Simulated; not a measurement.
# As_C (−1) in a 128-atom cell of C (Fd-3m), part 2 of 2

How does the lattice of C (Fd-3m) respond to As_C at charge −1, and which states lie at the filling edge? The model is a cell of 128 host atoms with 1 C taken out and 1 As put in.

Plane-wave PAW DFT, PBEsol; relaxation and single points of a defect supercell at fixed charge in a uniform background.

So far: Set-up; Geometry, PBEsol.

### Step 3. Single point

Level of this step: plane-wave PAW DFT, PBEsol; single point of a charged defect supercell on the structure relaxed with PBEsol; PAW set soft_1.

Defect states can disperse in a cell of this size, so the energy is taken again at a 2×2×2 shifted mesh, on the relaxed structure. This run also reports how far each state near the gap is spread.

The sampling is now a 2×2×2 shifted mesh.

The input, qm1.point/input.yaml:

```yaml
crystal:
  checkpoint: "../qm1.relax.run"
  host: checkpoint
total_charge: -1
basis:
  ecutwfc: 420
  xc_grid: 2
hamiltonian:
  xc: pbesol
  pseudopotentials: { kind: paw, paw: { folder: soft_1 }, xc_functional: pbe }
kpoints:
  mp_grid: { grid: [2, 2, 2], shift: [0.5, 0.5, 0.5] }
scf:
  occupations: { method: fermi_dirac, width: 0.01 }
  max_iter: 80
output:
  forces: true
  eigenvalues: true
  charged_corrections:
    epsilon: 5.87
    static_epsilon: 5.87
    defect_position: [0.5, 0.5, 0.5]
  eigenstates: { localisation: true }
  populations: true
  band_densities: [{ bands: [v1, v1] }, { bands: [c1, c1] }]
  write_density: true
  write_potential: true
  volumetric_format: npy
  elf: true
checkpoint:
  read: "../qm1.relax.run"
  write: "../qm1.point.run"
  compress: false
  write_wavefunctions: false
  write_every: 100000
```

The run is started by

```console
> dft run input.yaml --threads 4 --pin off --max-ram 7536MiB --backend cpu --events-out ev --progress --plain --runs-dir out
```

Numbers of over 12 decimals in the logs are rounded to 6 here.

Log:

```text
[...]
Warning: the atoms were moved onto the symmetric positions of the space group found under crystal.symmetry.tolerance 1.0e-5 (fractional; [...]
Warning: checkpoint.read: the run can stay near the saved state's solution: 109 site(s) moved relative to the saved geometry (max |Δs| = 6.510e-6 fractional); [...]
crystal.checkpoint: the structure is that of <dir>, a `relax` run, at its step 11: its result, under pbesol at a charge of -1 e; 128 atoms read, 0 with a starting moment; crystal.structure_sha256 for this input is
[...]
Crystal: 128 atoms, lattice volume = 718.100 Å³
Basis set: ecut = 420 eV, 14163 PW (Γ), exchange–correlation on 144×144×144 points (8 copies of the dense FFT grid, shifted against one another)
Bands: 390, of which v1, the nominal top of the filled ones, is band 262 counted from 1 (261 counted from 0)
Symmetry: 2 space group operations
[...]
k-points: 3 of 8 (time reversal used)
[...]
iter 1 solved again at ethr=4.34e-5 eV; its pass at ethr=3.10e-3 eV (dr2=2.27e-1 eV) is discarded
[...]
SCF iter   8: F=-36111.548428 eV  HF=-36111.548428 eV  |F-HF|=2.11e-10  |Δ(HF+E_count)|=   1.26e-9  Δρ=7.66e-7  dr2=3.18e-9  ethr=1.91e-11  ⟨swp⟩=7.3  Hψ=5201  notcnv=0
SCF 1 converged in 8 iterations: F = -36111.548428 eV  dr2 = 3.18e-9
[...]
SCF converged after 8 iterations
Free energy (F): -36111.548428 eV
[...]
Internal energy: -36111.548414 eV  (E = F + TS)
E sigma→0 (E₀):  -36111.548421 eV
Entropy (-TS):   -0.000015 eV (-0.000 meV/atom)
Fermi energy:    17.966523 eV
[...]
--- Forces (eV/Å), atoms counted from 1 ---
  atom   1  C      0.10357990     0.10357990     0.10330733
  atom   2  C     -0.05791046    -0.05791046    -0.05860563
  [... 51 atoms left out ...]
  atom  54  C     -0.69580632     0.09473279     0.09059410
  [... 22 atoms left out ...]
  atom  77  C     -0.32801687     0.39315486    -0.32789314
  atom  78  C      0.09473279    -0.69580632     0.09059410
  [... 4 atoms left out ...]
  atom  83  C     -0.32539018    -0.32539018     0.39374497
  atom  84  C      0.08662581     0.08662581    -0.68757096
  atom  85  As     0.72505755     0.72505755     0.71535219
  atom  86  C     -0.01394140    -0.01394140    -0.01365842
  atom  87  C     -0.03334761    -0.03334761     0.10821384
  [... 5 atoms left out ...]
  atom  93  C     -0.03395782     0.10619562    -0.03443580
  [... 23 atoms left out ...]
  atom 117  C      0.10619562    -0.03395782    -0.03443580
  [... 11 atoms left out ...]
  max |Σ_I F_I| component: 1.01e-5 eV/Å
--- Charged-cell corrections in eV (Makov–Payne, q = -1.000 e, ε = 5.870) ---
[...]
E_corr1          = +0.395605  (monopole, q²α_M/2εL)
[...]
--- Band table (eV) ---
[...]
[... further k-points left out ...]
--- Löwdin populations: 128 sites ---
  site symbol       q [e]
     0      C      3.9933
     1      C      3.9966
  [... 51 atoms left out ...]
    53      C      4.1833
  [... 22 atoms left out ...]
    76      C      4.0086
    77      C      4.1833
  [... 4 atoms left out ...]
    82      C      4.0086
    83      C      4.1833
    84     As     13.8523
    85      C      4.2115
    86      C      3.9989
  [... 5 atoms left out ...]
    92      C      3.9989
  [... 23 atoms left out ...]
   116      C      3.9989
  [... 11 atoms left out ...]
  spilling = 0.003535 (of n_electrons = 524.000000)
--- Band densities, each state counted as filled ---
  window                                       electrons  max residual (eV)  cut levels
  bands: [v1, v1]                               2.000000             3.2e-9           0
  bands: [c1, c1]                               2.000000             4.6e-4           1
```

It took 1.7 min on 4 threads of Arm Neoverse V1, shared host; peak memory 4.1 GiB; 6.7 min of CPU time.

In the SCF lines HF is the Harris–Foulkes energy and dr2 the Hartree energy of the density residual, in eV; the loop may stop once dr2 is under the threshold and the program's other checks hold. Hψ counts applications of the Hamiltonian.

Under PBEsol at a 2×2×2 shifted mesh the largest force component on this structure is 0.73 eV/Å, so it isn't at rest in these settings.

States next to the filling edge at the first k-point, on the run's own zero (eigenstates.tsv). The participation number counts the atoms that a state is spread over, of 128; bands count from 0.

```
spin  band  energy (eV)  occupation  participation  largest share on  share
both   256       12.586        2.00          105.3               C84   0.03
both   257       12.586        2.00          105.2               C54   0.02
both   258       13.111        2.00          116.0               C86   0.02
both   259       13.579        2.00          123.9               C84   0.01
both   260       13.579        2.00          123.9               C54   0.01
both   261       17.800        2.00           36.6              As85   0.11
both   262       18.202        0.00          100.4              As85   0.04
both   263       18.202        0.00          100.4              As85   0.04
both   264       18.267        0.00          121.4                C4   0.01
both   265       18.267        0.00          121.4               C56   0.01
both   266       18.273        0.00          120.8               C86   0.02
```

Under PBEsol at the first k-point of a 2×2×2 shifted mesh, the highest filled state is spread over 37 of 128 atoms, and the lowest empty one, 0.40 eV above it, is spread over 100 of 128 atoms.

Valence electrons by atom (Löwdin), nearest atoms first, with the excess over far atoms of the same element, which can also hold differences between inequivalent host sites (the log counts sites from 0):

```
atom  distance from the centre (Å)  electrons  excess
As85                          0.12     13.852       -
 C86                          1.69      4.211   0.217
 C84                          1.81      4.183   0.188
 C78                          1.81      4.183   0.188
 C54                          1.82      4.183   0.188
C117                          2.54      3.999   0.004
 C93                          2.55      3.999   0.004
 C83                          2.55      4.009   0.014
```

Smooth density of the highest filled band in the ac plane at fractional y = 0.500, through the centre, with atoms of C and As within 0.45 Å of it.

Values in units of 1e-2 Å⁻³, 13 rows by 16 columns, each cell a mean:
```
0.4 0.2 0.1 0.2 0.2 0.1 0.1 0.2 0.2 0.1 0.2 0.4 0.4 0.3 0.2 0.6
0.1 0.7 0.5 0.2 0.1 0.2 0.2 0.3 0.3 0.2 0.1 0.2 0.2 0.5 0.3 0.2
0.2 0.7 0.7 0.7 0.2 0.3 0.2 0.6 0.4 0.3 0.1 0.2 0.3 0.4 0.2 0.4
0.3 0.2 0.2 0.6 0.4 0.4 0.4 0.3 0.2 0.2 0.2 0.1 0.2 0.2 0.2 0.5
0.1 0.5 0.3 0.3 0.6 1.3 1.0 0.6 0.4 0.3 0.2 0.2 0.1 0.1 0.1 0.2
0.2 0.9 0.5 0.9 1.1 1.1 0.8 0.9 0.6 1.0 0.3 0.3 0.2 0.3 0.2 0.1
0.4 0.5 0.2 1.1 0.6 0.8 4.8 4.7 1.4 0.6 0.4 0.2 0.5 0.4 0.2 0.2
0.1 0.1 0.1 0.3 0.4 0.6 4.0 7.3 2.6 0.8 0.9 0.4 0.2 0.3 0.2 0.1
0.1 0.2 0.1 0.1 0.1 0.2 0.6 1.1 0.6 1.4 1.2 0.5 0.2 0.2 0.1 0.1
0.3 0.1 0.1 0.4 0.4 0.1 0.3 0.8 1.0 1.0 0.5 0.4 0.4 0.2 0.1 0.2
0.2 0.2 0.1 0.2 0.3 0.1 0.1 0.4 0.6 0.4 0.2 0.4 0.6 0.6 0.2 0.1
0.1 0.2 0.1 0.1 0.1 0.2 0.1 0.2 0.6 1.0 0.4 0.2 0.4 1.0 0.4 0.1
0.2 0.1 0.1 0.3 0.2 0.1 0.1 0.3 0.4 0.2 0.1 0.3 0.3 0.2 0.1 0.5
```
Columns run along a (10.1 Å), rows up along c (10.1 Å). Atoms in or near the plane, at fractional coordinates: C at (0.00, 0.00), C at (0.00, 0.25), C at (0.00, 0.50), C at (0.00, 0.75), C at (0.25, 0.00), C at (0.25, 0.25), C at (0.24, 0.50), C at (0.24, 0.76), C at (0.50, 0.00), C at (0.50, 0.25), As at (0.49, 0.50), C at (0.50, 0.75), C at (0.75, 0.00), C at (0.76, 0.24) and more.

Smooth density of the lowest empty band in the ac plane at fractional y = 0.500, through the centre, with atoms of C and As within 0.45 Å of it.

Ten steps, logarithmic in the rise over the least value, from '_' (0.66 × 1e-3 Å⁻³) to '@' (8.67 × 1e-3 Å⁻³), each cell a mean:
```
%%%%##****%%@@@@@@%%****%%@@@@%%##****##@@@@%%%%****##%%
##**********########******####**####****########******##
##**++====++**######**++++==--++####****++====**********
######++::==**##%%@@%%**--..::**%%%%##****==--++****####
%%****++==**######%%##****++==++####**##%%**==--==++##%%
%%%%++==**%%@@@@%%**++++%%@@%%##**++**%%@@%%**++--++%%@@
@@%%##++**%%@@@@@@##++++%%@@@@@@##++++%%@@@@%%##++++##@@
%%####****##%%%%%%##**####%%%%######****##%%####******##
**####****##########**%%%%##****######**++==**######****
**##%%##########%%%%##%%@@@@##**%%%%######++##%%%%######
##**##****##%%%%####**##@@@@%%##**##**%%@@##++####**##%%
%%**==--==##@@@@@@##::++######%%##****%%@@%%++::--==##@@
%%##**++++##@@@@@@%%++__****##@@@@%%##%%@@@@**::--++##@@
##**********########**==--++##%%@@%%########**====****##
**##%%######**########**==__::**######**++++**##********
**%%@@%%######**%%@@%%**####++**%%##**##**++##@@%%**####
##**%%%%++##%%##**%%%%**##@@@@##%%%%##%%@@%%##%%%%**##@@
%%##**##****%%@@%%**######@@@@%%######%%@@@@######**%%@@
@@####**####%%%%%%%%****##@@%%%%%%####%%@@@@##**++**%%@@
##******######****####********##########%%%%++====++####
********######**########**==--**####****++++======++****
**##%%##********%%@@%%##**++--**%%##******==++##**++**##
########++**##****%%%%****##**++##%%####%%##**####**##%%
%%##******%%@@%%####****##%%%%##**####%%@@@@%%####**##%%
```
Columns run along a (10.1 Å), rows up along c (10.1 Å). Atoms in or near the plane, at fractional coordinates: C at (0.00, 0.00), C at (0.00, 0.25), C at (0.00, 0.50), C at (0.00, 0.75), C at (0.25, 0.00), C at (0.25, 0.25), C at (0.24, 0.50), C at (0.24, 0.76), C at (0.50, 0.00), C at (0.50, 0.25), As at (0.49, 0.50), C at (0.50, 0.75), C at (0.75, 0.00), C at (0.76, 0.24) and more.

ELF in the ac plane at fractional y = 0.500, through the centre, with atoms of C and As within 0.45 Å of it. It is the smooth field of the valence electrons, not physical close to the nuclei.

Values, 13 rows by 16 columns, each cell a mean:
```
0.56 0.55 0.20 0.41 0.56 0.55 0.20 0.42 0.55 0.56 0.22 0.42 0.55 0.56 0.21 0.42
0.67 0.63 0.40 0.34 0.67 0.65 0.37 0.33 0.67 0.65 0.37 0.31 0.67 0.65 0.37 0.31
0.68 0.67 0.79 0.51 0.67 0.66 0.78 0.55 0.66 0.66 0.78 0.55 0.67 0.67 0.78 0.54
0.42 0.55 0.29 0.43 0.46 0.52 0.32 0.45 0.42 0.55 0.32 0.45 0.41 0.56 0.33 0.45
0.72 0.65 0.22 0.36 0.68 0.56 0.25 0.28 0.67 0.67 0.29 0.26 0.70 0.67 0.24 0.28
0.72 0.62 0.74 0.55 0.70 0.62 0.65 0.39 0.64 0.66 0.74 0.57 0.70 0.62 0.75 0.55
0.35 0.60 0.50 0.45 0.36 0.48 0.47 0.26 0.20 0.55 0.46 0.46 0.33 0.63 0.49 0.46
0.74 0.64 0.16 0.29 0.74 0.63 0.22 0.39 0.52 0.56 0.19 0.28 0.74 0.66 0.17 0.28
0.70 0.60 0.66 0.51 0.70 0.60 0.65 0.45 0.57 0.63 0.55 0.46 0.69 0.60 0.66 0.50
0.39 0.67 0.63 0.47 0.39 0.67 0.62 0.49 0.39 0.68 0.65 0.53 0.39 0.67 0.63 0.48
0.69 0.60 0.15 0.35 0.69 0.60 0.15 0.37 0.67 0.58 0.19 0.33 0.63 0.63 0.17 0.34
0.67 0.61 0.52 0.42 0.67 0.61 0.52 0.40 0.66 0.62 0.50 0.39 0.65 0.63 0.51 0.40
0.54 0.70 0.74 0.51 0.54 0.70 0.74 0.52 0.55 0.69 0.74 0.52 0.54 0.69 0.74 0.51
```
Columns run along a (10.1 Å), rows up along c (10.1 Å). Atoms in or near the plane, at fractional coordinates: C at (0.00, 0.00), C at (0.00, 0.25), C at (0.00, 0.50), C at (0.00, 0.75), C at (0.25, 0.00), C at (0.25, 0.25), C at (0.24, 0.50), C at (0.24, 0.76), C at (0.50, 0.00), C at (0.50, 0.25), As at (0.49, 0.50), C at (0.50, 0.75), C at (0.75, 0.00), C at (0.76, 0.24) and more.

From the caveats of place-levels on the PBEsol run of this state at a 2×2×2 shifted mesh, each cut to its opening words:

- charge −1: it parts from the run at its places by a charge that spreads by about 2.4 Å along one vector (1.4 Å or more is wide), by its potential at epsilon 5.87, taken [...]

### Step 4. Summary of results

- charge: −1
- total moment: none, the run has no spin polarisation
- energy gained in the first finished relaxation of this state as set up: 12.17 eV, from the randomly displaced start
- largest displacement from the ideal sites: 0.28 Å
- neighbours of As85: C 1.78, C 1.78, C 1.78, C 1.82, C 2.45, C 2.45, C 2.45 Å
- move of As85 off its site: 0.13 Å
- highest filled state at the first k-point: spread over 37 of 128 atoms
- lowest empty state at the first k-point: 0.40 eV above it, spread over 100 of 128 atoms

At charge −1 the cell relaxes by 12.17 eV from its start (a figure that depends in part on that start) in its first finished relaxation; after the last one (PBEsol) atoms stand up to 0.28 Å from the ideal sites; at the first k-point the highest filled state is spread over 37 of 128 atoms and the lowest empty one lies 0.40 eV above it. place-levels (PBEsol) holds charge −1 at 2 μB (lowest) and 0 μB (0.04 eV over the lowest), and puts (0/−1) at 4.05 eV (with band filling) above the valence top, with a gap of 4.02 eV. The energy fell by 12.170 eV from the randomly displaced start; against the sites as typed, C54 ends farthest off, by 0.28 Å, once the mean shift is taken out. Keep in mind: PBEsol makes the gap too small and tends to spread out bound carriers; force components of up to 0.73 eV/Å remain in a run at the final settings.

[Logs are printed without paths, hosts, clocks, repeated set-up lines and the standing remarks that a program may print on its own settings, such as how far it seeks lower states.]

[Hosts, paths, dates, database ids (printed as entryN), source tags and the programs' standing remarks are cut or masked in the printed files.]

[A defect's name tells the site on which it was built; relaxed atoms can leave that site.]

[For some hosts the program warned that the k-mesh of the response run may be too coarse for force constants and the static dielectric constant; such warnings are not shown here.]
